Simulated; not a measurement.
# BaBi3 (Pm-3m): electron–phonon coupling and resistivity

Aim: how strongly do electrons couple to phonons in BaBi3 (Pm-3m), and what resistivity does that give?

Calculated with an electronic-structure code; DFT PBEsol, scalar-relativistic, plane waves, PAW.

### Step 1. Starting point

The structure is cubic, space group Pm-3m (No. 221). Conventional cell: a = 5.152 Å, b = 5.152 Å, c = 5.152 Å, α = 90.00°, β = 90.00°, γ = 90.00°. Nearest to Ba lie 12 Bi at 3.64 Å. Nearest to Bi lie 8 Bi at 3.64 Å and 4 Ba at 3.64 Å. Farther neighbours are not listed.

As a file:

```cif
data_structure
_symmetry_space_group_name_H-M 'Pm-3m'
_symmetry_Int_Tables_number 221
_cell_length_a 5.1524
_cell_length_b 5.1524
_cell_length_c 5.1524
_cell_angle_alpha 90.000
_cell_angle_beta 90.000
_cell_angle_gamma 90.000
_cell_volume 136.78
loop_
_atom_site_label
_atom_site_type_symbol
_atom_site_symmetry_multiplicity
_atom_site_Wyckoff_symbol
_atom_site_fract_x
_atom_site_fract_y
_atom_site_fract_z
_atom_site_occupancy
Ba1 Ba 1 a 0.00000 0.00000 0.00000 1
Bi1 Bi 3 c 0.00000 0.50000 0.50000 1
```

### Step 2. Relaxing cell and atoms

The structure is brought to rest under this functional.

Contents of input.yaml:

```yaml
crystal:
  lattice:
    - [5.15243152, 0.0, 0.0]
    - [0.0, 5.15243152, 0.0]
    - [0.0, 0.0, 5.15243152]
  atoms:
    - { symbol: Ba, position: [0.0, 0.0, 0.0] }
    - { symbol: Bi, position: [0.0, 0.5, 0.5] }
    - { symbol: Bi, position: [0.5, 0.0, 0.5] }
    - { symbol: Bi, position: [0.5, 0.5, 0.0] }
kpoints:
  mp_grid: { grid: [6, 6, 6] }
hamiltonian:
  xc: pbesol
scf:
  occupations: { method: gaussian, width: 0.1 }
output:
  forces: true
  stress: true
  eigenvalues: true
  write_density: true
  write_potential: true
  elf: true
  volumetric_format: npy
relax:
  adjacent_minimum: "off"
  f_tol: 0.005
  max_steps: 80
  cell: { stress_tol: 0.05 }
```

Command:

```bash
$ dft run input.yaml --threads 8 --pin off --max-ram 16384MiB --backend cpu --events-out ev --progress --plain --runs-dir out
```

Numbers of over 12 decimals in the logs are rounded to 6 here.

Log:

```text
Engine: dft, aarch64-unknown-linux-gnu
Pseudopotentials: kind: paw
Pseudopotential: Ba, paw, valence charge 10, recommended cutoff 420 eV (normal), Ba.paw
Pseudopotential: Bi, paw, valence charge 15, recommended cutoff 420 eV (normal), Bi.paw
Functional definition: PBEsol
  exchange = pbesol_x
  correlation = pbesol_c
Crystal: 4 atoms, lattice volume = 136.784 Å³
Basis set: ecut = 420 eV, 2721 PW (Γ), exchange–correlation on 72×72×72 points (8 copies of the dense FFT grid, shifted against one another)
Bands: 33, of which v1, the nominal top of the filled ones, is band 28 counted from 1 (27 counted from 0)
Symmetry: 48 space group operations
Space group: Pm-3m (ITA 221), of the structure as read, at distance tolerance 5.2e-5 Å
k-points: 20 of 216
Non-local potential: Ba, projectors of the file, l = 0: 3, l = 1: 2, l = 2: 2, l = 3: 2
Non-local potential: Bi, projectors of the file, l = 0: 2, l = 1: 2, l = 2: 2, l = 3: 2
PAW form: soft (Blöchl's): semilocal exchange-correlation on the pseudo side does not see the compensation charge
PAW frozen core: Ba, regenerated for the run's functional, and the local potential with it (the file was generated under x = pbe(κ = 0.804, μ = 0.219515), c = pbe(β = 0.066725))
PAW frozen core: Bi, regenerated for the run's functional, and the local potential with it (the file was generated under x = pbe(κ = 0.804, μ = 0.219515), c = pbe(β = 0.066725))
PAW one-centre angular grid: Ba, 194 points (default); XC on 64 Gauss nodes
PAW one-centre angular grid: Bi, 590 points (default); XC on 64 Gauss nodes
Initial density: superposition of atomic densities (neutral atoms: chi_scale 0, normalization atom), corrected by the library's trained network
Initial wavefunctions: pseudopotential atomic-orbital guess
Functional: x = pbesol(κ = 0.804, μ = 0.123457), c = pbesol(β = 0.046)
SCF iter   1: F=—  HF=-42590.752039 eV  |F-HF|=—  |Δ(HF+E_count)|=         —  Δρ=2.15e-3  dr2=1.21e-2  ethr=1.77e-3  ⟨swp⟩=8.3  Hψ=3272  notcnv=0
preconditioner: auto → Resta (q_TF=auto, 2.344 Å⁻¹)  ε∞=2.6  [insulator: Δε(μ)=0.140 eV  Ē_g=17.998 eV  σ=0.100 eV  W_gap=0.66  n_scr=26 (ndim 8)  ℏωp=23.1 eV  f_vac=0.000  D(μ)=1.78/eV (n_scr^D=6)  ε∞_Penn≈2.6]
SCF iter   2: F=—  HF=-42590.747523 eV  |F-HF|=—  |Δ(HF+E_count)|=   4.52e-3  Δρ=1.06e-3  dr2=2.27e-3  ethr=2.21e-5  ⟨swp⟩=2.6  Hψ=1219  notcnv=0
SCF iter   3: F=—  HF=-42590.747138 eV  |F-HF|=—  |Δ(HF+E_count)|=   3.86e-4  Δρ=2.56e-4  dr2=8.15e-5  ethr=4.13e-6  ⟨swp⟩=2.0  Hψ=1174  notcnv=0
SCF iter   4: F=—  HF=-42590.747071 eV  |F-HF|=—  |Δ(HF+E_count)|=   6.64e-5  Δρ=9.79e-5  dr2=1.06e-5  ethr=1.48e-7  ⟨swp⟩=2.0  Hψ=1169  notcnv=0
SCF iter   5: F=—  HF=-42590.747074 eV  |F-HF|=—  |Δ(HF+E_count)|=   3.18e-6  Δρ=1.98e-5  dr2=7.42e-7  ethr=1.93e-8  ⟨swp⟩=2.0  Hψ=1174  notcnv=0
SCF iter   6: F=-42590.747074 eV  HF=-42590.747074 eV  |F-HF|=1.89e-8  |Δ(HF+E_count)|=   2.31e-7  Δρ=3.87e-6  dr2=2.15e-8  ethr=1.82e-10  ⟨swp⟩=13.3  Hψ=5936  notcnv=0
SCF 1 converged in 6 iterations: F = -42590.747074 eV  dr2 = 2.15e-8
  Residual-converged pass: ⟨swp⟩=1.0  Hψ=740  notcnv=0  max |occ|·‖R‖ = 7.1e-9 eV (tolerance 1.0e-8 eV)  dr2=2.15e-8  dr2_onsite=4.50e-9  max |Δocc| = 3.0e-10
  greatest PAW one-centre occupation: 0.988 electrons in one spin orbital (limit 2), on the Bi atom at site 2 (counted from 0), in its partial waves of l = 2
relax step   1: F+E_penalty+E_count = -42590.74707425 eV  Δ(F+E_penalty+E_count) = +0.000e0 eV  max|allowed force component| = 1.090e-28 eV/Å  Δτ_max = 0.0000 Å  P = -2.306 GPa  Ω = 136.784 Å³  (6 SCF iters, dr2 threshold 1.00e-7 eV, accepted)
Crystal: 4 atoms, lattice volume = 128.225 Å³
Basis set: ecut = 420 eV, 2517 PW (Γ), exchange–correlation on 72×72×72 points (8 copies of the dense FFT grid, shifted against one another)
Initial density: handed on by an earlier stage of this run
Initial wavefunctions: those handed on with the density
iter 1 solved again at ethr=5.14e-5 eV; its pass at ethr=3.10e-3 eV (dr2=2.83e-2 eV) is discarded
SCF iter   1: F=—  HF=-42590.816734 eV  |F-HF|=—  |Δ(HF+E_count)|=         —  Δρ=2.30e-3  dr2=3.16e-2  ethr=5.14e-5  ⟨swp⟩=2.0  Hψ=3734  notcnv=0
preconditioner: auto → Resta (q_TF=auto, 2.369 Å⁻¹)  ε∞=2.7  [insulator: Δε(μ)=0.219 eV  Ē_g=18.101 eV  σ=0.100 eV  W_gap=0.57  n_scr=26 (ndim 8)  ℏωp=23.9 eV  f_vac=0.000  D(μ)=2.04/eV (n_scr^D=6)  ε∞_Penn≈2.7]
SCF iter   2: F=—  HF=-42590.807338 eV  |F-HF|=—  |Δ(HF+E_count)|=   9.40e-3  Δρ=9.77e-4  dr2=4.64e-3  ethr=5.14e-5  ⟨swp⟩=2.0  Hψ=801  notcnv=0
SCF iter   3: F=—  HF=-42590.805804 eV  |F-HF|=—  |Δ(HF+E_count)|=   1.53e-3  Δρ=2.41e-4  dr2=6.91e-5  ethr=8.44e-6  ⟨swp⟩=2.0  Hψ=819  notcnv=0
SCF iter   4: F=—  HF=-42590.805770 eV  |F-HF|=—  |Δ(HF+E_count)|=   3.41e-5  Δρ=3.89e-5  dr2=1.94e-6  ethr=1.26e-7  ⟨swp⟩=2.0  Hψ=1212  notcnv=0
SCF iter   5: F=-42590.805770 eV  HF=-42590.805770 eV  |F-HF|=3.33e-9  |Δ(HF+E_count)|=   2.87e-7  Δρ=6.95e-6  dr2=6.61e-8  ethr=7.27e-10  ⟨swp⟩=12.7  Hψ=6399  notcnv=0
SCF 2 converged in 5 iterations: F = -42590.805770 eV  dr2 = 6.61e-8
  Residual-converged pass: ⟨swp⟩=1.1  Hψ=741  notcnv=0  max |occ|·‖R‖ = 6.9e-9 eV (tolerance 1.0e-8 eV)  dr2=6.61e-8  dr2_onsite=1.16e-8  max |Δocc| = 4.1e-10
  greatest PAW one-centre occupation: 0.988 electrons in one spin orbital (limit 2), on the Bi atom at site 1 (counted from 0), in its partial waves of l = 2
relax step   2: F+E_penalty+E_count = -42590.80577009 eV  Δ(F+E_penalty+E_count) = -5.870e-2 eV  max|allowed force component| = 1.487e-28 eV/Å  Δτ_max = 0.0000 Å  P = +0.305 GPa  Ω = 128.225 Å³  energy of the carried Pulay correction = +1.040e-3 eV  (5 SCF iters, dr2 threshold 4.00e-7 eV, accepted)
Crystal: 4 atoms, lattice volume = 129.170 Å³
iter 1 solved again at ethr=5.58e-7 eV; its pass at ethr=3.10e-3 eV (dr2=3.07e-4 eV) is discarded
SCF iter   1: F=—  HF=-42590.806628 eV  |F-HF|=—  |Δ(HF+E_count)|=         —  Δρ=2.69e-4  dr2=4.27e-4  ethr=5.58e-7  ⟨swp⟩=3.0  Hψ=3529  notcnv=0
preconditioner: auto → Kerker (q_TF=auto, 2.366 Å⁻¹)  [metal: Δε(μ)=0.066 eV  Ē_g=18.158 eV  σ=0.100 eV  W_gap=0.35  n_scr=26 (ndim 8)  ℏωp=23.8 eV  f_vac=0.000  D(μ)=1.86/eV (n_scr^D=6)]
SCF iter   2: F=—  HF=-42590.806560 eV  |F-HF|=—  |Δ(HF+E_count)|=   6.81e-5  Δρ=1.85e-4  dr2=2.18e-4  ethr=5.58e-7  ⟨swp⟩=1.2  Hψ=666  notcnv=0
SCF iter   3: F=—  HF=-42590.806454 eV  |F-HF|=—  |Δ(HF+E_count)|=   1.06e-4  Δρ=4.28e-5  dr2=9.68e-6  ethr=3.96e-7  ⟨swp⟩=2.0  Hψ=813  notcnv=0
SCF iter   4: F=—  HF=-42590.806451 eV  |F-HF|=—  |Δ(HF+E_count)|=   2.73e-6  Δρ=1.67e-5  dr2=4.46e-7  ethr=1.76e-8  ⟨swp⟩=2.0  Hψ=818  notcnv=0
SCF iter   5: F=-42590.806451 eV  HF=-42590.806451 eV  |F-HF|=3.64e-11  |Δ(HF+E_count)|=   1.88e-8  Δρ=2.55e-6  dr2=1.10e-8  ethr=4.23e-10  ⟨swp⟩=11.5  Hψ=5765  notcnv=0
SCF 3 converged in 5 iterations: F = -42590.806451 eV  dr2 = 1.10e-8
  greatest PAW one-centre occupation: 0.988 electrons in one spin orbital (limit 2), on the Bi atom at site 3 (counted from 0), in its partial waves of l = 2
relax step   3: F+E_penalty+E_count = -42590.80645125 eV  Δ(F+E_penalty+E_count) = -6.812e-4 eV  max|allowed force component| = 3.602e-29 eV/Å  Δτ_max = 0.0000 Å  P = -0.032 GPa  Ω = 129.170 Å³  energy of the carried Pulay correction = +9.223e-4 eV  (5 SCF iters, dr2 threshold 2.33e-7 eV, accepted)
Initial wavefunctions: pseudopotential atomic-orbital guess (no wavefunctions were taken with the density)
iter 1 solved again at ethr=2.30e-7 eV; its pass at ethr=3.10e-3 eV (dr2=1.27e-4 eV) is discarded
SCF iter   1: F=—  HF=-42590.805437 eV  |F-HF|=—  |Δ(HF+E_count)|=         —  Δρ=6.22e-5  dr2=1.04e-6  ethr=2.30e-7  ⟨swp⟩=3.1  Hψ=5270  notcnv=0
preconditioner: auto → Kerker (q_TF=auto, 2.366 Å⁻¹)  [metal: Δε(μ)=0.064 eV  Ē_g=18.151 eV  σ=0.100 eV  W_gap=0.33  n_scr=26 (ndim 8)  ℏωp=23.8 eV  f_vac=0.000  D(μ)=1.88/eV (n_scr^D=6)]
SCF iter   2: F=—  HF=-42590.805457 eV  |F-HF|=—  |Δ(HF+E_count)|=   2.00e-5  Δρ=3.15e-5  dr2=2.42e-7  ethr=1.89e-9  ⟨swp⟩=2.0  Hψ=1174  notcnv=0
SCF iter   3: F=—  HF=-42590.805457 eV  |F-HF|=—  |Δ(HF+E_count)|=   4.73e-8  Δρ=4.45e-6  dr2=6.98e-9  ethr=4.39e-10  ⟨swp⟩=3.0  Hψ=1244  notcnv=0
SCF iter   4: F=—  HF=-42590.805457 eV  |F-HF|=—  |Δ(HF+E_count)|=  9.02e-10  Δρ=4.51e-7  dr2=4.43e-10  ethr=1.27e-11  ⟨swp⟩=2.0  Hψ=864  notcnv=0
SCF iter   5: F=—  HF=-42590.805457 eV  |F-HF|=—  |Δ(HF+E_count)|=  2.91e-10  Δρ=1.63e-7  dr2=4.41e-11  ethr=1.00e-12  ⟨swp⟩=8.2  Hψ=4066  notcnv=0
SCF iter   6: F=-42590.805457 eV  HF=-42590.805457 eV  |F-HF|=2.18e-11  |Δ(HF+E_count)|=  1.75e-10  Δρ=2.29e-8  dr2=1.26e-12  ethr=1.00e-12  ⟨swp⟩=6.0  Hψ=3008  notcnv=0
SCF 4 converged in 6 iterations: F = -42590.805457 eV  dr2 = 1.26e-12
relax step   4: F+E_penalty+E_count = -42590.80545683 eV  Δ(F+E_penalty+E_count) = +9.944e-4 eV  max|allowed force component| = 3.471e-29 eV/Å  Δτ_max = 0.0000 Å  P = -0.030 GPa  Ω = 129.170 Å³  stress off target by 2.95e-2 GPa  SCF on the basis re-selected at this cell (its energy is not comparable with the rows above)  (6 SCF iters)
basis re-selected at this cell: Δ(F+E_penalty+E_count) = +9.944e-4 eV, ΔP = +0.002 GPa vs the last step (what re-selecting the basis moved, of the pressure what is left beyond the Pulay correction that the steps carried, after the strain that the cell walked since its last selection, with what the two solves' SCF thresholds leave and, on support functions, any second-order correction that the steps lacked; it is no m [...]
SCF converged after 6 iterations
Free energy (F): -42590.805457 eV
Harris-Foulkes:  -42590.805457 eV  (|F-HF|=2.18e-11)
Internal energy: -42590.796048 eV  (E = F + TS)
E sigma→0 (E₀):  -42590.800752 eV
Entropy (-TS):   -0.009409 eV (-2.352 meV/atom)
Fermi energy:    11.217514 eV
--- Per-component energies (eV) ---
  E_band       = -278.899632
  E_kinetic    = 1079.737950
  E_local      = -4620.373671  (includes V_loc(G=0)·N_el)
  E_nonlocal   = 1742.345015
  E_hartree    = 1494.291519
  E_xc         = -619.042356
  E_vxc        = -570.062471  (∫ρ·V_xc dr)
  E_paw        = -36669.479261  (= ΣΔE_a)
  E_vpaw       = -899.128132  (= ΣTr[D̂ρ^β])
  E_aug_tail   = -0.001375  (compensation charges beyond the density's cutoff)
  E_ewald      = -4998.694559
  E_core_change = 0.420690  (= ΣΔE_core)
  E_smearing   = -0.009409  (= −TS)
  E_closure    = 0.000000  (closes the sum)
  Σ components = -42590.805457   (vs F -42590.805457, Δ=0.00e0)
--- Forces (eV/Å), atoms counted from 1 ---
  atom   1  Ba    -0.00000000    -0.00000000    -0.00000000
  atom   2  Bi     0.00000000    -0.00000000     0.00000000
  atom   3  Bi    -0.00000000    -0.00000000     0.00000000
  atom   4  Bi     0.00000000     0.00000000    -0.00000000
  max |Σ_I F_I| component: 2.95e-29 eV/Å
--- Stress (GPa, compression-positive) ---
       -0.029520      -0.000000       0.000000
       -0.000000      -0.029520       0.000000
        0.000000       0.000000      -0.029520
  P = ⅓ Tr σ = -0.0295 GPa (-0.295 kbar)
--- Band table (eV; the first three rows and the last of 20) ---
  k-point 0: bands = [... 24 lower, 8.1830, 11.4928, 11.4928, 11.4928, 13.0285, 13.0285, 13.5983, 13.7681, ... 1 higher]
  k-point 1: bands = [... 24 lower, 8.3927, 10.5918, 11.0757, 11.0757, 12.9615, 13.7087, 13.8201, 13.9529, ... 1 higher]
  k-point 2: bands = [... 24 lower, 9.0274, 9.6876, 10.6303, 10.6303, 11.7240, 13.2453, 13.2453, 13.9366, ... 1 higher]
  k-point 19: bands = [... 24 lower, 8.2769, 8.2769, 14.0598, 14.3055, 14.3055, 14.3055, 14.6506, 14.6506, ... 1 higher]
--- Relaxed structure (3 steps of the walk, 3 accepted, 1 SCFs on fresh bases) ---
  F+E_penalty+E_count = -42590.80545683 eV   max|allowed force component| = 3.471e-29 eV/Å   (the final SCF, on the basis selected at the relaxed cell)
  cell:  # Å, volume = 129.1697 Å³
    - [5.054989, 0, 0]
    - [0, 5.054989, 0.0]
    - [0, 0.0, 5.054989]
  atoms:
    - { symbol: Ba, position: [0, 0, 0] }
    - { symbol: Bi, position: [0, 0.5, 0.5] }
    - { symbol: Bi, position: [0.5, 0, 0.5] }
    - { symbol: Bi, position: [0.5, 0.5, 0] }
```

It took 3.9 s on 8 threads of Arm Neoverse V2, shared host; peak memory 0.6 GiB.

The steps of the relaxation:

```
step  energy less that of the first step (eV)  largest force component (eV/Å)  pressure (GPa)  volume (Å³)
   1                                   0.0000                          0.0000           -2.31       136.78
   2                                  -0.0587                          0.0000            0.31       128.23
   3                                  -0.0594                          0.0000           -0.03       129.17
  4*                                  -0.0584                          0.0000           -0.03       129.17
```

Relaxation steps marked * repeat the geometry before them on a plane-wave basis chosen anew for their cell, so energy and pressure can jump there.

Forces are held to the 48 operations that the run works with; a distortion that breaks them can't arise in this run.

```
conventional cell, symmetrised  before  after  change
                         a (Å)   5.152  5.055  -1.9 %
                         b (Å)   5.152  5.055  -1.9 %
                         c (Å)   5.152  5.055  -1.9 %
              volume (Å³/atom)   34.20  32.29  -5.6 %
```

The relaxed structure:

```xyz
4
Lattice="5.0550 0.0000 0.0000 0.0000 5.0550 0.0000 0.0000 0.0000 5.0550" Properties=species:S:1:pos:R:3 pbc="T T T"
Ba    0.0000    0.0000    0.0000
Bi    0.0000    2.5275    2.5275
Bi    2.5275    0.0000    2.5275
Bi    2.5275    2.5275    0.0000
```

This step gave:

```
pressure          : -0.02952 GPa
volume per atom   : 32.29 Å³
metallic on mesh  : yes
gap on the k-mesh : 0 eV
```

Electrostatic potential energy in the ac plane at fractional y = 0.000, with atoms of Ba and Bi within 0.2 Å of it. With pseudopotentials it is smooth inside the atoms' cores, unlike the true potential.

Ten even steps from '_' (-78 eV) to '@' (14 eV), each cell a mean:
```
==++**%%@@@@@@@@@@@@@@##++==
++**##@@@@@@@@@@@@@@@@%%##++
##%%@@@@@@@@@@@@@@@@@@@@%%%%
@@@@@@@@@@@@%%%%%%@@@@@@@@@@
@@@@@@@@%%##==--++%%@@@@@@@@
@@@@@@@@%%==____..**%%@@@@@@
@@@@@@@@##--______++%%@@@@@@
@@@@@@@@%%++..__--##@@@@@@@@
@@@@@@@@@@%%##**##%%@@@@@@@@
%%@@@@@@@@@@@@@@@@@@@@@@@@%%
**##%%@@@@@@@@@@@@@@@@@@##**
++++##%%@@@@@@@@@@@@@@%%**++
==++**%%@@@@@@@@@@@@@@##++==
```
Columns run along a (5.1 Å; values clipped at the 3rd and 97th percentile), rows up along c (5.1 Å). Atoms in or near the plane, at fractional coordinates: Ba at (0.00, 0.00), Bi at (0.50, 0.50).

Valence density in the ac plane at fractional y = 0.000, with atoms of Ba and Bi within 0.2 Å of it. It is the smooth field of the valence electrons, not physical close to the nuclei.

Values in e/Å³, 13 rows by 14 columns, each cell a mean:
```
0.7 1.2 1.1 0.4 0.1 0.1 0.1 0.1 0.1 0.1 0.2 0.7 1.3 1.0
1.3 1.2 0.7 0.2 0.1 0.1 0.1 0.1 0.1 0.1 0.1 0.4 0.9 1.3
0.6 0.5 0.2 0.1 0.1 0.1 0.2 0.2 0.2 0.1 0.1 0.2 0.3 0.5
0.1 0.1 0.1 0.1 0.2 0.3 0.5 0.6 0.4 0.3 0.1 0.1 0.1 0.1
0.1 0.1 0.1 0.2 0.4 1.0 2.3 2.8 1.7 0.6 0.2 0.1 0.1 0.1
0.0 0.1 0.1 0.2 0.7 2.7 5.6 6.5 4.4 1.5 0.4 0.1 0.1 0.1
0.0 0.1 0.1 0.2 0.8 3.2 6.5 7.5 5.1 1.8 0.4 0.2 0.1 0.1
0.0 0.1 0.1 0.2 0.5 1.8 4.1 4.8 3.1 1.0 0.3 0.1 0.1 0.1
0.1 0.1 0.1 0.1 0.3 0.6 1.1 1.3 0.8 0.4 0.2 0.1 0.1 0.1
0.3 0.2 0.1 0.1 0.1 0.2 0.3 0.3 0.2 0.2 0.1 0.1 0.2 0.3
1.0 0.8 0.4 0.2 0.1 0.1 0.1 0.1 0.1 0.1 0.1 0.3 0.6 1.0
1.2 1.3 0.9 0.3 0.1 0.1 0.1 0.1 0.1 0.1 0.2 0.5 1.2 1.3
0.4 1.1 1.2 0.5 0.1 0.1 0.0 0.0 0.0 0.1 0.2 0.8 1.3 0.7
```
Columns run along a (5.1 Å), rows up along c (5.1 Å). Atoms in or near the plane, at fractional coordinates: Ba at (0.00, 0.00), Bi at (0.50, 0.50).

ELF in the ac plane at fractional y = 0.000, with atoms of Ba and Bi within 0.2 Å of it. It is the smooth field of the valence electrons, not physical close to the nuclei.

Ten even steps from '_' (0.02) to '@' (0.86), each cell a mean:
```
..**@@**..__....____--@@@@--
@@@@%%==....::--::....**@@@@
%%##==..::==++++==--..::**%%
::....::==++++++++++--....::
____::==++++==--==++++--..__
__..--++++==....::==++==::..
....==++++--..::..==++++::..
__..--++++==::::--++++==::__
____..--++++++++++++==::____
++==....--++++++++==::..::++
@@@@##::..::====--....==%%@@
++%%@@++..__..::..__::%%@@##
__==@@##..____..____==@@%%..
```
Columns run along a (5.1 Å), rows up along c (5.1 Å). Atoms in or near the plane, at fractional coordinates: Ba at (0.00, 0.00), Bi at (0.50, 0.50).

The largest force is now zero by symmetry and the largest stress component 0.030 GPa, small enough for phonons.

(Continued in part 2 of 3.)

[Logs are printed without paths, hosts, clocks, repeated set-up lines and the standing remarks that a program may print on its own settings, such as how far it seeks lower states.]

[Hosts, paths, dates, database ids (printed as entryN), source tags and the programs' standing remarks are cut or masked in the printed files.]
